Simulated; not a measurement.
# BN (P6_3/mmc): G0W0 levels on several kinds of atomic data

Wanted: the error that frozen cores and pseudisation leave in GW for BN (P6_3/mmc).

Program: an electronic-structure code. Level of theory: G0W0 on PBE, plane waves, several kinds of atomic data. Results are calculated unless marked as measured.

**1. Starting point**

The structure is hexagonal, space group P6_3/mmc (No. 194). The conventional cell has a = 2.504 Å, b = 2.504 Å, c = 6.661 Å, α = 90.00°, β = 90.00°, γ = 120.00°. Nearest to B lie 3 N at 1.45 Å. N has 3 B at 1.45 Å nearest. Farther neighbours and most contacts between anions are not listed.

The cell and positions come from the Crystallography Open Database and are kept as given unless a step says otherwise.

**2. PAW set soft_1 data**

Now the one-shot GW correction: screening in the RPA, then the self-energy of the levels asked for. This step takes PAW set soft_1 files.

This step: G0W0 on PBE, plane waves, PAW; PAW set soft_1.

Contents of input.yaml:

```yaml
crystal:
  lattice:
    - [2.50399, 0.0, 0.0]
    - [-1.251995, 2.1685189508, 0.0]
    - [0.0, 0.0, 6.6612]
  atoms:
    - { symbol: B, position: [0.3333333333, 0.6666666667, 0.25] }
    - { symbol: B, position: [0.6666666667, 0.3333333333, 0.75] }
    - { symbol: "N", position: [0.3333333333, 0.6666666667, 0.75] }
    - { symbol: "N", position: [0.6666666667, 0.3333333333, 0.25] }
kpoints:
  mp_grid: { grid: [6, 6, 2] }
hamiltonian:
  xc: pbe
  pseudopotentials: { kind: paw, paw: { folder: soft_1 } }
scf:
  occupations: { method: fixed }
gw:
  n_empty_bands: 150
  ecut_chi: 150.0
  qp_bands: [v6, c3]
  qp_kpoints: [[0, 0, 0]]
  screening: { model: contour_deformation }
```

Command:

```
> dft run input.yaml --threads 4 --pin off --max-ram 138240MiB --backend cuda --events-out ev --progress --plain --runs-dir out --devices 1 --max-vram 26GiB
```

Numbers of over 12 decimals in the logs are rounded to 6 here.

Log:

```text
GPUs: using 1 of 1 available (devices: 1).
Engine: dft, x86_64-unknown-linux-gnu
Pseudopotentials: kind: paw
Pseudopotential: B, paw, valence charge 3, recommended cutoff 420 eV (normal), soft_1/B.paw
Pseudopotential: N, paw, valence charge 5, recommended cutoff 420 eV (normal), soft_1/N.paw
Functional definition: PBE
  parameter kappa = 0.804
  parameter beta = 0.066725
  exchange = pbe_x(kappa = kappa, mu = beta*pi^2/3)
  correlation = pbe_c(beta = beta)
device memory: the entry about to start is reckoned to put 0.9 GiB on a device that reports 44.1 GiB free (of which the cap on the GPU budget leaves the run 26.0 GiB)
GPU FFT provider: cuFFT
GPU libraries: cuBLAS 13.8.2, cuFFT 12.4.0, cuSOLVER 12.3.4
Crystal: 4 atoms, lattice volume = 36.170 Å³
Basis set: ecut = 420 eV, 713 PW (Γ)
Bands: 12, of which v1, the nominal top of the filled ones, is band 8 counted from 1 (7 counted from 0)
Symmetry: 24 space group operations
Space group: P63/mmc (ITA 194), of the structure as read, at distance tolerance 3.3e-5 Å
k-points: 14 of 72
Non-local potential: B, projectors of the file, l = 0: 2, l = 1: 2, l = 2: 1
Non-local potential: N, projectors of the file, l = 0: 2, l = 1: 2, l = 2: 1
PAW form: soft (Blöchl's): semilocal exchange-correlation on the pseudo side does not see the compensation charge
PAW one-centre angular grid: B, 110 points (default); XC on 64 Gauss nodes
PAW one-centre angular grid: N, 110 points (default); XC on 64 Gauss nodes
Initial density: superposition of atomic densities (chi_scale 0.1, normalization cell, long waves kept (reshape's long-wave potential 0.01 eV rms))
Initial wavefunctions: pseudopotential atomic-orbital guess
GPU buffer pool allocated for 14580 grid points (all kernels)
GPU transforms: local potential and band sums: pruned to the plane-wave sphere, on 18×18×45
Functional: x = pbe(κ = 0.804, μ = 0.219515), c = pbe(β = 0.066725)
SCF iter   1: F=—  HF=-1087.496595 eV  |F-HF|=—  |Δ(HF+E_count)|=         —  Δρ=1.46e-1  dr2=7.61e0  ethr=3.10e-3  ⟨swp⟩=4.9  Hψ=899  notcnv=0  defer=19
preconditioner: auto → none  [insulator: Δε(μ)=5.807 eV  Ē_g=17.019 eV  n_scr=4 (ndim 8)  ℏωp=24.7 eV  f_vac=0.000  ε∞_Penn≈3.1]
SCF iter   2: F=—  HF=-1085.077984 eV  |F-HF|=—  |Δ(HF+E_count)|=    2.42e0  Δρ=6.93e-2  dr2=9.39e-1  ethr=3.10e-3  ⟨swp⟩=3.1  Hψ=480  notcnv=0  defer=26
SCF iter   3: F=—  HF=-1084.834589 eV  |F-HF|=—  |Δ(HF+E_count)|=   2.43e-1  Δρ=2.31e-2  dr2=1.09e-1  ethr=3.10e-3  ⟨swp⟩=2.4  Hψ=354  notcnv=0  defer=26
SCF iter   4: F=—  HF=-1084.822668 eV  |F-HF|=—  |Δ(HF+E_count)|=   1.19e-2  Δρ=8.49e-3  dr2=1.47e-2  ethr=6.84e-4  ⟨swp⟩=2.0  Hψ=244  notcnv=0  defer=28
SCF iter   5: F=—  HF=-1084.822166 eV  |F-HF|=—  |Δ(HF+E_count)|=   5.02e-4  Δρ=1.28e-3  dr2=2.93e-4  ethr=9.18e-5  ⟨swp⟩=2.8  Hψ=300  notcnv=0  defer=28
SCF iter   6: F=—  HF=-1084.822249 eV  |F-HF|=—  |Δ(HF+E_count)|=   8.31e-5  Δρ=1.50e-4  dr2=5.14e-6  ethr=1.83e-6  ⟨swp⟩=2.7  Hψ=292  notcnv=0  defer=28
SCF iter   7: F=-1084.822249 eV  HF=-1084.822249 eV  |F-HF|=3.28e-9  |Δ(HF+E_count)|=   3.99e-7  Δρ=8.95e-6  dr2=2.15e-8  ethr=6.25e-10  ⟨swp⟩=3.2  Hψ=838  notcnv=0
SCF 1 converged in 7 iterations: F = -1084.822249 eV  dr2 = 2.15e-8
[...]
device memory: the entry about to start is reckoned to put 1.4 GiB on a device that reports 44.0 GiB free (of which the cap on the GPU budget leaves the run 26.0 GiB)
NSCF: frozen V_eff on 14 k-points
[...]
device memory: the entry about to start is reckoned to put 2.6 GiB on a device that reports 44.0 GiB free (of which the cap on the GPU budget leaves the run 26.0 GiB)
NSCF: frozen V_eff on 14 k-points
G₀W₀ screening: q 1/14
[... further progress lines ...]
SCF converged after 7 iterations
Free energy (F): -1084.822249 eV
Harris-Foulkes:  -1084.822249 eV  (|F-HF|=3.28e-9)
Internal energy: -1084.822249 eV  (E = F + TS)
E sigma→0 (E₀):  -1084.822249 eV
Fermi energy:    4.704813 eV
--- Per-component energies (eV) ---
  E_band       = -38.569375
  E_kinetic    = 362.983039
  E_local      = -662.869667  (includes V_loc(G=0)·N_el)
  E_nonlocal   = 86.207463
  E_hartree    = 224.834999
  E_xc         = -184.029826
  E_vxc        = -226.981303  (∫ρ·V_xc dr)
  E_paw        = -414.074879  (= ΣΔE_a)
  E_vpaw       = -47.578692  (= ΣTr[D̂ρ^β])
  E_aug_tail   = 0.001845  (compensation charges beyond the density's cutoff)
  E_ewald      = -497.875223
  E_smearing   = -0.000000  (= −TS)
  E_closure    = -0.000000  (closes the sum)
  Σ components = -1084.822249   (vs F -1084.822249, Δ=0.00e0)
--- Band table (eV; the first three rows and the last of 14) ---
  k-point 0: bands = [... 4 lower, 3.3776, 3.3776, 3.4129, 3.4129, 9.9485, 14.9871, 16.2809, 16.2809]
  k-point 1: bands = [... 4 lower, 3.3954, 3.3954, 3.3954, 3.3954, 12.2952, 12.2952, 16.3404, 16.3404]
  k-point 2: bands = [... 4 lower, 1.4031, 1.4412, 2.4825, 2.5302, 10.8481, 14.5043, 15.7085, 15.8465]
  k-point 13: bands = [... 4 lower, -2.4420, -2.4420, 4.7048, 4.7048, 9.3480, 9.3480, 16.7265, 16.7265]
--- G₀W₀: contour deformation, 6 samples at zero and on the imaginary axis and 2 off it, 72 q-points, 150 empty bands' worth ---
  eigenvalues of the whole cell's RPA ε∞ on this k-mesh (on a slab, of 1 + 4πα/V) = 2.5209, 4.5205, 4.5205; static W/v taken at q = 0 is 0.263366
  bands read: the sum over 158 bands ends inside a degenerate multiplet in 2 slots, whose members it reads at an even weight; the widest, k=0: bands 158 to 159 (counted from 1) at 1/2 each
    ik  band        ε_KS         Σx   Σc(E_QP)       V_xc       Z   E_QP_lin       E_QP  E_QP is
     0     3     -1.4928   -18.6515     4.6563   -12.7748  0.6977    -2.7848    -2.7132  root
     0     4      0.5986   -20.1141     3.9387   -14.9984  0.7326    -0.6071    -0.5785  root
     0     5      3.3776   -23.6445     3.3252   -19.1687  0.7930     2.2121     2.2270  root
     0     6      3.3776   -23.6445     3.3252   -19.1687  0.7930     2.2121     2.2270  root
     0     7      3.4129   -23.6748     3.3151   -19.2167  0.7932     2.2554     2.2700  root
     0     8      3.4129   -23.6748     3.3151   -19.2167  0.7932     2.2554     2.2700  root
     0     9      9.9485    -4.9253    -3.9800    -9.1465  0.8373    10.1902    10.1897  root
     0    10     14.9871    -7.8140    -5.5894   -14.3601  0.7560    15.9675    15.9437  root
     0    11     16.2809    -8.0749    -5.4255   -15.0488  0.8082    17.8584    17.8292  root
```

Run time: 7.1 s. Hardware: 1 × NVIDIA H100 80GB HBM3 (shared by 3 runs) with 4 threads of AMD EPYC 7R13 (Zen 3), shared host; peak memory 1 GiB.

This step gave:

```yaml
bands_summed: 158
rpa_eps_infinity_on_this_mesh_eigenvalues: 2.521, 4.520, 4.520
plane_waves_in_the_screening_matrix: 151
q_points_in_the_mesh: 72
least_direct_g0w0_gap_on_the_computed_points: 7.920 eV
```

**3. Hard PAW data**

This step: G0W0 on PBE, plane waves, PAW.

Edit input.yaml of step 2 so:

```diff
@@ -14,3 +14,3 @@
   xc: pbe
-  pseudopotentials: { kind: paw, paw: { folder: soft_1 } }
+  pseudopotentials: { kind: paw, source: dft }
 scf:
```

Log:

```text
GPUs: using 1 of 1 available (devices: 1).
[...]
GPU FFT provider: cuFFT
GPU libraries: cuBLAS 13.8.2, cuFFT 12.4.0, cuSOLVER 12.3.4
Crystal: 4 atoms, lattice volume = 36.170 Å³
Basis set: ecut = 870 eV, 2061 PW (Γ)
Bands: 12, of which v1, the nominal top of the filled ones, is band 8 counted from 1 (7 counted from 0)
[... 1 set-up line left out ...]
[...]
k-points: 14 of 72
[...]
GPU buffer pool allocated for 45000 grid points (all kernels)
[...]
SCF iter   1: F=—  HF=-1087.423705 eV  |F-HF|=—  |Δ(HF+E_count)|=         —  Δρ=1.53e-1  dr2=8.02e0  ethr=3.10e-3  ⟨swp⟩=5.4  Hψ=963  notcnv=0  defer=27
[...]
SCF iter   7: F=-1084.785209 eV  HF=-1084.785209 eV  |F-HF|=4.12e-9  |Δ(HF+E_count)|=   1.02e-6  Δρ=1.32e-5  dr2=4.58e-8  ethr=6.25e-10  ⟨swp⟩=5.2  Hψ=1021  notcnv=0
SCF 1 converged in 7 iterations: F = -1084.785209 eV  dr2 = 4.58e-8
[...]
NSCF: frozen V_eff on 14 k-points
[...]
G₀W₀ screening: q 1/14
[... further progress lines ...]
SCF converged after 7 iterations
Free energy (F): -1084.785209 eV
[...]
Internal energy: -1084.785209 eV  (E = F + TS)
E sigma→0 (E₀):  -1084.785209 eV
Fermi energy:    4.702272 eV
[...]
--- Band table (eV; the first three rows and the last of 14) ---
  k-point 0: bands = [... 4 lower, 3.3682, 3.3682, 3.4041, 3.4041, 9.9487, 14.9840, 16.2638, 16.2638]
  k-point 1: bands = [... 4 lower, 3.3861, 3.3861, 3.3861, 3.3861, 12.2970, 12.2970, 16.3231, 16.3231]
  k-point 2: bands = [... 4 lower, 1.3959, 1.4340, 2.4742, 2.5222, 10.8475, 14.5026, 15.7018, 15.8561]
  k-point 13: bands = [... 4 lower, -2.4479, -2.4479, 4.7023, 4.7023, 9.3524, 9.3524, 16.7211, 16.7211]
[...]
0     3     -1.4964   -18.6506     4.6505   -12.7733  0.6979    -2.7956    -2.7231  root
     0     4      0.5966   -20.1147     3.9305   -14.9975  0.7328    -0.6194    -0.5902  root
     0     5      3.3682   -23.6368     3.3071   -19.1704  0.7931     2.1940     2.2091  root
     0     6      3.3682   -23.6368     3.3071   -19.1704  0.7931     2.1940     2.2091  root
     0     7      3.4041   -23.6666     3.2972   -19.2171  0.7932     2.2371     2.2519  root
     0     8      3.4041   -23.6666     3.2972   -19.2171  0.7932     2.2371     2.2519  root
     0     9      9.9487    -4.9047    -3.9784    -9.1276  0.8375    10.1937    10.1932  root
     0    10     14.9840    -7.8040    -5.5986   -14.3398  0.7559    15.9436    15.9212  root
     0    11     16.2638    -8.0683    -5.4280   -15.0314  0.8084    17.8274    17.7988  root
```

The job ended after 6.1 s (1 × NVIDIA H100 80GB HBM3 (shared by 3 runs) with 4 threads; peak memory 1.1 GiB; 8.3 s of CPU time).

Numbers from this step:

* bands summed: 158
* RPA ε∞ on this mesh (eigenvalues): 2.522, 4.517, 4.517
* plane waves in the screening matrix: 151
* q-points in the mesh: 72
* least direct G0W0 gap on the computed points: 7.941 eV

**4. Norm-conserving data**

This step: G0W0 on PBE, plane waves, norm-conserving pseudopotentials.

Edit input.yaml of step 3 so:

```diff
@@ -14,3 +14,3 @@
   xc: pbe
-  pseudopotentials: { kind: paw, source: dft }
+  pseudopotentials: { kind: nc }
 scf:
```

Log:

```text
GPUs: using 1 of 1 available (devices: 1).
[...]
GPU FFT provider: cuFFT
GPU libraries: cuBLAS 13.8.2, cuFFT 12.4.0, cuSOLVER 12.3.4
Crystal: 4 atoms, lattice volume = 36.170 Å³
Basis set: ecut = 1240 eV, 3573 PW (Γ)
Bands: 12, of which v1, the nominal top of the filled ones, is band 8 counted from 1 (7 counted from 0)
[... 1 set-up line left out ...]
[...]
k-points: 14 of 72
[...]
0     6      3.3729   -23.6420     3.3128   -19.1721  0.7930     2.2008     2.2158  root
     0     7      3.4088   -23.6719     3.3029   -19.2188  0.7932     2.2439     2.2587  root
     0     8      3.4088   -23.6719     3.3029   -19.2188  0.7932     2.2439     2.2587  root
     0     9      9.9481    -4.9100    -3.9773    -9.1287  0.8375    10.1900    10.1895  root
     0    10     14.9867    -7.8008    -5.5925   -14.3325  0.7560    15.9484    15.9259  root
     0    11     16.2640    -8.0525    -5.4329   -15.0320  0.8083    17.8397    17.8106  root
[key lines of the parts left out:]
SCF converged after 7 iterations
Free energy (F): -756.139621 eV
Fermi energy:    4.704489 eV
```

Elapsed: 6.8 s, on 1 × NVIDIA H100 80GB HBM3 (shared by 3 runs) with 4 threads; peak memory 1.1 GiB; 9.5 s of CPU time.

This step gave:

```
bands summed                                 : 158
RPA ε∞ on this mesh (eigenvalues)            : 2.523, 4.519, 4.519
plane waves in the screening matrix          : 151
least direct G0W0 gap on the computed points : 7.931 eV
```

**5. All-electron data**

This step: G0W0 on PBE, plane waves, all-electron datasets made for the crystal.

Edit input.yaml of step 4 so:

```diff
@@ -14,3 +14,3 @@
   xc: pbe
-  pseudopotentials: { kind: nc }
+  pseudopotentials: { kind: all_electron }
 scf:
```

Log:

```text
GPUs: using 1 of 1 available (devices: 1).
[...]
GPU FFT provider: cuFFT
GPU libraries: cuBLAS 13.8.2, cuFFT 12.4.0, cuSOLVER 12.3.4
Crystal: 4 atoms, lattice volume = 36.170 Å³
Basis set: ecut = 2640 eV, 11167 PW (Γ), exchange–correlation on 90×90×240 points (8 copies of the dense FFT grid, shifted against one another)
Bands: 16, of which v1, the nominal top of the filled ones, is band 12 counted from 1 (11 counted from 0)
[...]
0    10      3.6336   -23.6411     3.2999   -19.1711  0.7932     2.4482     2.4636  root
     0    11      3.6695   -23.6708     3.2900   -19.2177  0.7934     2.4913     2.5064  root
     0    12      3.6695   -23.6708     3.2900   -19.2177  0.7934     2.4913     2.5064  root
     0    13     10.2155    -4.9084    -3.9816    -9.1285  0.8376    10.4544    10.4539  root
     0    14     15.2492    -7.8005    -5.6056   -14.3377  0.7554    16.2031    16.1808  root
     0    15     16.5314    -8.0614    -5.4543   -15.0264  0.8086    18.0693    18.0420  root
[key lines of the parts left out:]
SCF converged after 7 iterations
Free energy (F): -4337.634151 eV
Fermi energy:    4.968161 eV
```

Wall time 12 s (1 × NVIDIA H100 80GB HBM3 (shared by 3 runs) with 4 threads); peak memory 1.7 GiB; 20 s of CPU time.

Numbers from this step:

| Item | Value |
| --- | --- |
| bands summed | 162 |
| RPA ε∞ on this mesh (eigenvalues) | 2.521, 4.527, 4.527 |
| plane waves in the screening matrix | 151 |
| least direct G0W0 gap on the computed points | 7.948 eV |

**6. The levels at Γ**

PBE levels at Γ, in eV from the top filled level at Γ, which need not be the valence top:

```
band  PAW set soft_1  hard PAW  norm-conserving  all-electron
  v6          -4.906    -4.901           -4.904        -4.901
  v5          -2.814    -2.808           -2.810        -2.809
  v4          -0.035    -0.036           -0.036        -0.036
  v3          -0.035    -0.036           -0.036        -0.036
  v2           0.000     0.000            0.000         0.000
  v1           0.000     0.000            0.000         0.000
  c1           6.536     6.545            6.539         6.546
  c2          11.574    11.580           11.578        11.580
  c3          12.868    12.860           12.855        12.862
```

G0W0 levels at Γ, in eV from the top filled level at Γ, which need not be the valence top:

```
band  PAW set soft_1  hard PAW  norm-conserving  all-electron
  v6          -4.983    -4.975           -4.976        -4.961
  v5          -2.849    -2.842           -2.840        -2.838
  v4          -0.043    -0.043           -0.043        -0.043
  v3          -0.043    -0.043           -0.043        -0.043
  v2           0.000     0.000            0.000         0.000
  v1           0.000     0.000            0.000         0.000
  c1           7.920     7.941            7.931         7.948
  c2          13.674    13.669           13.667        13.674
  c3          15.559    15.547           15.552        15.536
```

Times are wall times on 1 × NVIDIA H100 80GB HBM3 (shared by 3 runs) with 4 threads of AMD EPYC 7R13 (Zen 3), shared host, good to a factor of about two.

```
           data  cutoff (eV)  plane waves  electrons   time  host memory (GiB)
 PAW set soft_1          420          713       16.0  7.1 s                1.0
       hard PAW          870         2061       16.0  6.1 s                1.1
norm-conserving         1240         3573       16.0  6.8 s                1.1
   all-electron         2640        11167       24.0   12 s                1.7
```

**7. Outcome**

| Property | Result |
| --- | --- |
| PAW set soft_1 | direct gap at Γ 7.92 eV (start 6.54 eV) |
| hard PAW | direct gap at Γ 7.94 eV (start 6.54 eV) |
| norm-conserving | direct gap at Γ 7.93 eV (start 6.54 eV) |
| all-electron | direct gap at Γ 7.95 eV (start 6.55 eV) |
| settings | 6×6×2 mesh, 150 empty bands, screening to 150 eV |

What this shows: Against the all-electron run, the direct G0W0 gap at Γ differs by −0.03 eV (PAW set soft_1), −0.01 eV (hard PAW) and −0.02 eV (norm-conserving), and the starting gap by −0.01, −0.001 and −0.01 eV. The largest difference in any level is −0.03 eV, for c1 on PAW set soft_1 data. All runs share mesh, empty bands and screening cutoff, which are modest; harder data converge more slowly in bands, so part of the differences is basis error.

[Paths, hosts, dates, memory and timing lines, banners, echoed tables and standing remarks are left out of the program output.]

[Logs are printed without paths, hosts, clocks, repeated set-up lines and the standing remarks that a program may print on its own settings, such as how far it seeks lower states.]

[Runs of the session that timed out or met a known fault of the program may be left out.]

[Cells called generated may have been cut or substituted from an entry of the Crystallography Open Database or the Materials Project.]

[Hosts, paths, dates, database ids (printed as entryN), source tags and the programs' standing remarks are cut or masked in the printed files.]
